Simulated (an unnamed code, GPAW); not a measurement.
## Cost against accuracy in the optics of TiS2 (model structure)

How far do the settings move the optical read-outs of TiS2 (model structure)? The structure is a model built here, which may or may not match a known phase. The cell is first relaxed with the unnamed code.

Calculated with GPAW 26.7.0; DFT, LDA, plane-wave PAW (GPAW data sets), scalar-relativistic, RPA, optical limit.

### 1. Set-up

The cell holds 3 atoms: 1 Ti and 2 S. Cell: a = 3.297 Å, b = 3.297 Å, c = 29.515 Å, α = 90.0°, β = 90.0°, γ = 120.0°. All Se replaced by S in a single layer of TiSe2. Vacuum lies along c. The height across the vacuum is the one that the program set for its solve, not the one typed.

### 2. Relaxation

The structure was built or cut out here, so it is relaxed before any spectrum is computed.

This step: DFT, LDA, plane-wave PAW, default files, scalar-relativistic, relaxation (unnamed code).

Contents of input.yaml:

```yaml
crystal:
  lattice:
    - [3.2973200032, 0.0, 0.0]
    - [-1.6486600016, 2.8555628872, 0.0]
    - [0.0, 0.0, 19.0644416]
  atoms:
    - { symbol: Ti, position: [0.3333333333, 0.6666666667, 0.5] }
    - { symbol: S, position: [0.0, 0.0, 0.57494559] }
    - { symbol: S, position: [0.6666666667, 0.3333333333, 0.42505441] }
  periodic: [true, true, false]
kpoints:
  mp_grid: { grid: [8, 8, 1] }
scf:
  occupations: { method: fermi_dirac, width: 0.05 }
hamiltonian:
  xc: lda
output:
  forces: true
  stress: true
relax:
  f_tol: 0.02
  max_steps: 50
  cell: {}
```

Started as:

```console
$ dft run input.yaml --threads 1 --pin off --max-ram 4096MiB --backend cpu --events-out ev --progress --plain --runs-dir out
```

Numbers of over 12 decimals in the logs are rounded to 6 here.

Output:

```text
[...]
F+E_penalty+E_count = -4193.31035985 eV   max|allowed force component| = 9.150e-3 eV/Å   (the final SCF, on the basis selected at the relaxed cell)
  cell:  # Å, volume = 280.5345 Å³
    - [3.312875, 0.0, 0]
    - [-1.656437, 2.869034, 0]
    - [0, 0, 29.515183]
  atoms:
    - { symbol: Ti, position: [0.333333, 0.666667, 0.322960] }
    - { symbol: S, position: [-2.790548155173971e-19, 0, 0.371126] }
    - { symbol: S, position: [0.666667, 0.333333, 0.274794] }
[key lines of the parts left out:]
SCF converged after 6 iterations
Free energy (F): -4193.310360 eV
Fermi energy:    -5.950263 eV
P = ½ c Tr σ = -0.0347 N/m
```

Wall time 8.1 s (1 thread of Arm Neoverse V2, shared host); peak memory 0.41 GiB.

With the open boundary the program solves in a cell lengthened to 29.5 Å along the normal; volumes below are of that cell.

Relaxation path:

```csv
step,energy less that of the first step (eV),largest force component (eV/Å),volume (Å³)
1,0.0000,0.0216,277.91
2,-0.0012,0.0402,280.43
3,-0.0013,0.0091,280.53
4*,-0.0014,0.0092,280.53
```

Relaxation steps marked * repeat the geometry before them on a plane-wave basis chosen anew for their cell, so energy and pressure can jump there.

Forces are held to the 12 operations that the run works with; a distortion that breaks them can't arise in this run.

```csv
cell as run,before,after,change
a (Å),3.297,3.313,+0.5 %
b (Å),3.297,3.313,+0.5 %
```

Final coordinates:

```cif
data_structure
_symmetry_space_group_name_H-M 'P 1'
_symmetry_Int_Tables_number 1
_cell_length_a 3.3129
_cell_length_b 3.3129
_cell_length_c 29.5152
_cell_angle_alpha 90.000
_cell_angle_beta 90.000
_cell_angle_gamma 120.000
_cell_volume 280.53
loop_
_atom_site_label
_atom_site_type_symbol
_atom_site_fract_x
_atom_site_fract_y
_atom_site_fract_z
_atom_site_occupancy
Ti1 Ti 0.33333 0.66667 0.32296 1
S2 S 0.00000 0.00000 0.37113 1
S3 S 0.66667 0.33333 0.27479 1
```

The relaxation ends with a largest force component of 0.0092 eV/Å.

### 3. Ground state

First the ground state: is it a metal or has it a gap?

This step: DFT, LDA, plane-wave PAW (GPAW data sets), scalar-relativistic, ground state (GPAW 26.7.0).

The cell differs from the one that the last finished run ended in (c 29.515 → 19.064 Å).

Contents of gs.py:

```python
from ase import Atoms
from ase.dft.bandgap import bandgap
from gpaw import GPAW, PW, FermiDirac

atoms = Atoms(['Ti', 'S', 'S'],
              cell=[[3.312874999541, 0.000000000029, 0.000000000000],
                    [-1.656437499795, 2.869033909150, 0.000000000000],
                    [0.000000000000, 0.000000000000, 19.064441600000]],
              scaled_positions=[[0.333333333333, 0.666666666667, 0.500000000000],
                                [1.000000000000, 0.000000000000, 0.574569105600],
                                [0.666666666667, 0.333333333333, 0.425430894400]],
              pbc=[True, True, False])
atoms.calc = GPAW(mode=PW(400), xc='LDA', kpts={'size': (8, 8, 1), 'gamma': True},
                  occupations=FermiDirac(0.05), maxiter=150, txt='gs.txt')
print('energy (eV)', atoms.get_potential_energy())
print('Fermi level (eV)', atoms.calc.get_fermi_level())
print('valence electrons', atoms.calc.get_number_of_electrons())
print('gap (eV)', bandgap(atoms.calc, output=None)[0])
print('direct gap (eV)', bandgap(atoms.calc, direct=True, output=None)[0])
atoms.calc.write('gs.gpw')
```

Started as:

```console
$ OMP_NUM_THREADS=1 python gs.py
```

Output:

```text
__  _  _
 | _ |_)|_||  |
 |__||  | ||/\| - 26.7.0

Versions:
  Python: 3.12.14
  ASE:    3.29.0
  Numpy:  2.5.5
  Scipy:  1.18.1
  Libxc:  7.0.0

Input parameters:
  mode=PW(ecut=400.0),
  kpts=MonkhorstPack(size=(8, 8, 1), gamma=True),
  maxiter=150,
  occupations=Occupations(name='fermi-dirac', width=0.05, fixmagmom=False),
  xc=XC(name='LDA')

Diagonalizing LCAO Hamiltonian
Converting LCAO to pw mode

[...]
|          0 |       -59.105 |     2.000 |
|        ... |               |           |
|          2 |       -35.616 |     2.000 |
|          3 |       -35.616 |     2.000 |
[...]
|         17 |         3.054 |     0.000 |
|         18 |         3.308 |     0.000 |

No gap
No difference between direct/indirect transitions
vacuum-level: 3.642  # V

--- standard output ---
energy (eV) -20.659128
Fermi level (eV) -2.306092
valence electrons 24.0
gap (eV) 0.0
direct gap (eV) 0.0
[key lines of the parts left out:]
Converged in 12 steps
Free energy:     -20.662294
dipole moment: (-5.828657, -8.886798, 0.000004)  # |e|*Ang
```

Read-outs, printed or worked out from the files:

- energy: -20.66 eV
- Fermi energy: -2.306 eV
- electrons: 24

There are states at the Fermi level within the smearing, so the occupations stay smeared and the carriers get a Drude term.

### 4. Bands for the response

At the fixed density, many empty bands are solved on the mesh of the response, since the spectrum sums over them.

This step: DFT, LDA, plane-wave PAW (GPAW data sets), scalar-relativistic, bands at fixed density (GPAW 26.7.0).

Contents of nscf.py:

```python
from ase.dft.bandgap import bandgap
from gpaw import GPAW, FermiDirac

calc = GPAW('gs.gpw').fixed_density(kpts={'size': (27, 27, 1), 'gamma': True}, nbands=52, convergence={'bands': 46},
                                    occupations=FermiDirac(0.05), txt='nscf.txt')
print('gap (eV)', bandgap(calc, output=None)[0])
print('direct gap (eV)', bandgap(calc, direct=True, output=None)[0])
print('top band over the Fermi level (eV)', min(calc.get_eigenvalues(kpt=k)[45] for k in range(len(calc.get_ibz_k_points()))) - calc.get_fermi_level())
calc.write('full.gpw', mode='all')
```

Started as:

```console
$ OMP_NUM_THREADS=1 python nscf.py
```

Output:

```text
Diagonalizing LCAO Hamiltonian
Converting LCAO to pw mode
convergence criteria:
- Maximum integral of absolute [eigenst]ate change: 4e-08 eV^2 / valence electron
maximum number of iterations: 150

SCF iterations
|iter     |      energy | eigst |  dens |
|iter:   1||             | +3.35 |       |
|iter:   2||             | +2.00 |       |
|iter:   3||             | +1.11 |       |
[...]
|iter:  13||             | -6.78 |       |
|iter:  14||             | -7.27 |       |
|iter:  15||             | -7.64c|       |
SCF steps: 15
  __  _  _
 | _ |_)|_||  |
 |__||  | ||/\| - 26.7.0

Versions:
  Python: 3.12.14
  ASE:    3.29.0
  Numpy:  2.5.5
  Scipy:  1.18.1
  Libxc:  7.0.0

Input parameters:
  mode=PW(ecut=400.0),
  convergence={'bands': 46},
  gpts=array([16, 16, 90]),
  kpts=MonkhorstPack(size=(27, 27, 1), gamma=True),
  maxiter=150,
  nbands=52,
  occupations=Occupations(name='fermi-dirac', width=0.05, fixmagmom=False),
  parallel={},
  xc=XC(name='LDA')

--- standard output ---
gap (eV) 0.0
direct gap (eV) 0.0
top band over the Fermi level (eV) 18.032963
```

### 5. Dielectric function, RPA

Transitions between filled and empty bands, summed over the zone, give the optical response, so mesh, band count and broadening shape it.

The induced potential is part of this response.

This step: DFT, LDA, plane-wave PAW (GPAW data sets), scalar-relativistic, RPA, optical limit (GPAW 26.7.0).

Contents of df.py:

```python
from gpaw.response.df import DielectricFunction

df = DielectricFunction('full.gpw', frequencies={'type': 'nonlinear', 'domega0': 0.03, 'omega2': 8},
                        ecut=80,
                        eta=0.2,
                        nbands=46,
                        truncation='2D',
                        rate=0.03,
                        txt='df.txt')
for direction in ['x', 'z']:
    df.get_polarizability(xc='RPA', direction=direction, filename=f'df_{direction}.csv')
```

Started as:

```console
$ OMP_NUM_THREADS=1 python df.py
```

Output:

```text
Using integrator: PointIntegrator
NonLinearFrequencyDescriptor(from 0.000 to 79.533 eV, 519 points)
Nonperiodic BCs:  [False False  True]
Using integrator: PointIntegrator
NonLinearFrequencyDescriptor(from 0.000 to 79.533 eV, 519 points)
Nonperiodic BCs:  [False False  True]
Using integrator: PointIntegrator

Calculating chi0 body with:
    Ground state adapter containing:
    Number of spins: 1
    Number of kpoints: 729
    Number of irreducible kpoints: 75
    Number of completely occupied states: 10
    Number of partially occupied states: 14

[...]
Integral kind: spectral function wings

Calculating drude chi0 with:
    Number of frequency points:519
    Plasma frequency decay rate: 0.03 eV

    Ground state adapter containing:
    Number of spins: 1
    Number of kpoints: 729
    Number of irreducible kpoints: 75
    Number of completely occupied states: 10
    Number of partially occupied states: 14

Symmetries of q_c:
    Direct symmetries (Uq -> q): 6
    Indirect symmetries (TUq -> q): 6
In total 12 allowed symmetries.

75 groups of equivalent kpoints. 89.711934% reduction.

Integral kind: intraband
Plasma frequency:
[[1.28+0.j 0.  -0.j 0.  +0.j]
 [0.  -0.j 1.28+0.j 0.  -0.j]
 [0.  +0.j 0.  -0.j 0.  +0.j]]
```

Numbers from this step:

| Item | Value |
| --- | --- |
| strongest absorbance peak | 4.260 eV |
| peak absorbance | 11.21 % |

Table of absorbance of the free sheet, E ∥ x by photon energy; read off at these points:

```
photon energy (eV)  absorbance of the free sheet, E ∥ x (%)
              0.50                                    0.972
              1.00                                     3.59
              1.50                                     10.2
              2.00                                     5.92
              2.50                                     4.03
              3.00                                     5.09
              3.50                                     5.94
              4.00                                     9.07
              4.24                                     11.2
              4.50                                     10.8
              5.00                                     10.4
              5.50                                     10.6
              6.00                                     8.53
              6.50                                     6.06
              7.00                                     4.95
              7.50                                     4.02
              8.00                                     5.04
              8.50                                     7.45
              9.00                                     7.83
              9.50                                     8.31
             10.00                                     9.34
             10.50                                     10.5
             10.59                                     10.6
             11.00                                     9.59
             11.50                                     7.75
             12.00                                     6.69
             12.50                                     6.50
             13.00                                     6.41
             13.50                                     6.06
             14.00                                     6.63
             14.50                                     6.23
             15.00                                     6.03
             15.50                                     5.13
             16.00                                     4.45
             16.50                                     3.79
             17.00                                     4.25
             17.50                                     4.24
```

### 6. Fewer bands

Transitions reach only as high as the empty bands summed, and the bands left out also lower the static response.

Changes to df.py since step 5:

```diff
@@ -5,3 +5,3 @@
                         eta=0.2,
-                        nbands=46,
+                        nbands=23,
                         truncation='2D',
@@ -9,3 +9,3 @@
                         txt='df.txt')
-for direction in ['x', 'z']:
+for direction in ['x']:
     df.get_polarizability(xc='RPA', direction=direction, filename=f'df_{direction}.csv')
```

Started as:

```console
$ OMP_NUM_THREADS=1 python df.py
```

Output:

```text
Using integrator: PointIntegrator
NonLinearFrequencyDescriptor(from 0.000 to 67.765 eV, 502 points)
Nonperiodic BCs:  [False False  True]
Using integrator: PointIntegrator
NonLinearFrequencyDescriptor(from 0.000 to 67.765 eV, 502 points)
Nonperiodic BCs:  [False False  True]
Using integrator: PointIntegrator

Calculating chi0 body with:
    Ground state adapter containing:
    Number of spins: 1
    Number of kpoints: 729
    Number of irreducible kpoints: 75
    Number of completely occupied states: 10
    Number of partially occupied states: 14

[...]
Integral kind: spectral function wings

Calculating drude chi0 with:
    Number of frequency points:502
    Plasma frequency decay rate: 0.03 eV

    Ground state adapter containing:
    Number of spins: 1
    Number of kpoints: 729
    Number of irreducible kpoints: 75
    Number of completely occupied states: 10
    Number of partially occupied states: 14

Symmetries of q_c:
    Direct symmetries (Uq -> q): 6
    Indirect symmetries (TUq -> q): 6
In total 12 allowed symmetries.

75 groups of equivalent kpoints. 89.711934% reduction.

Integral kind: intraband
Plasma frequency:
[[1.28+0.j 0.  -0.j 0.  +0.j]
 [0.  -0.j 1.28+0.j 0.  -0.j]
 [0.  +0.j 0.  -0.j 0.  +0.j]]
```

Read-outs, printed or worked out from the files:

- strongest absorbance peak: 4.263 eV
- peak absorbance: 11.25 %

The runs together. Absorbance of the free sheet against photon energy; read off at these points:

| photon energy (eV) | base run (%) | fewer bands (%) |
| --- | --- | --- |
| 0.50 | 0.972 | 0.972 |
| 1.00 | 3.59 | 3.59 |
| 1.50 | 10.2 | 10.3 |
| 2.00 | 5.92 | 6.03 |
| 2.50 | 4.03 | 4.11 |
| 3.00 | 5.09 | 5.14 |
| 3.50 | 5.94 | 5.99 |
| 4.00 | 9.07 | 9.08 |
| 4.24 | 11.2 | 11.2 |
| 4.50 | 10.8 | 10.9 |
| 5.00 | 10.4 | 10.5 |
| 5.50 | 10.6 | 10.8 |
| 6.00 | 8.53 | - |
| 6.50 | 6.06 | - |
| 7.00 | 4.95 | - |
| 7.50 | 4.02 | - |
| 8.00 | 5.04 | - |
| 8.50 | 7.45 | - |
| 9.00 | 7.83 | - |
| 9.50 | 8.31 | - |
| 10.00 | 9.34 | - |
| 10.50 | 10.5 | - |
| 10.59 | 10.6 | - |
| 11.00 | 9.59 | - |
| 11.50 | 7.75 | - |
| 12.00 | 6.69 | - |
| 12.50 | 6.50 | - |
| 13.00 | 6.41 | - |
| 13.50 | 6.06 | - |
| 14.00 | 6.63 | - |
| 14.50 | 6.23 | - |
| 15.00 | 6.03 | - |
| 15.50 | 5.13 | - |
| 16.00 | 4.45 | - |
| 16.50 | 3.79 | - |
| 17.00 | 4.25 | - |
| 17.50 | 4.24 | - |

The strongest peak stays at 4.26 eV.

[end of part 1 of 2]

[Machine, clock and banner lines and Python warnings are left out of the logs.]

[Logs are printed without paths, hosts, clocks, repeated set-up lines and the standing remarks that a program may print on its own settings, such as how far it seeks lower states.]

[Hosts, paths, dates, database ids (printed as entryN), source tags and the programs' standing remarks are cut or masked in the printed files.]
